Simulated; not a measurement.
BiOBr (P4/nmm), computed twice by G0W0.

The database entry behind the starting cell differs from later determinations by our own check (0.1 to 0.3 % short, probably kX units), so it need not match the best structure at ambient conditions.

```
Bi Br O
1.0
     3.91600    0.00000    0.00000
     0.00000    3.91600    0.00000
     0.00000    0.00000    8.07700
Bi Br O
2 2 2
Direct
  0.00000 0.50000 0.15400
  0.50000 0.00000 0.84600
  0.00000 0.50000 0.65300
  0.50000 0.00000 0.34700
  0.00000 0.00000 0.00000
  0.50000 0.50000 0.00000
```

The cell and positions come from the Crystallography Open Database and are kept as given unless a step says otherwise. Spin-orbit coupling is left out unless a run names it. PAW set soft_2, made with PBE.

The first (start r2SCAN, 4×4×2 mesh, 281 empty bands, screening to 100 eV; 1 × NVIDIA H100 80GB HBM3 (shared by 6 runs) with 3 threads of AMD EPYC 7R13 (Zen 3), shared host) gave, on its mesh: starting gap 2.68 eV, G0W0 gap 3.27 eV, RPA ε∞ (mean) 5.70, 14 s.

The second changes mesh from 4×4×2 to 6×6×4. What does it give?

It gave: starting gap 2.60 eV, G0W0 gap 3.18 eV, RPA ε∞ (mean) 5.60, 67 s. The G0W0 gap moves by −0.10 eV, −0.08 eV from the start and −0.02 eV from the correction. Σc changes by −0.19 eV at the valence top and +0.08 eV at the conduction bottom, and Σx − Vxc between them by −0.30 eV.

Limits: not at the basis limit; no spin-orbit coupling; coarse k mesh.

[Paths, hosts, dates, memory and timing lines, banners, echoed tables and standing remarks are left out of the program output.]

[Logs are printed without paths, hosts, clocks, repeated set-up lines and the standing remarks that a program may print on its own settings, such as how far it seeks lower states.]

[Runs of the session that timed out or met a known fault of the program may be left out.]

[Cells called generated may have been cut or substituted from an entry of the Crystallography Open Database or the Materials Project.]

[Hosts, paths, dates, database ids (printed as entryN), source tags and the programs' standing remarks are cut or masked in the printed files.]
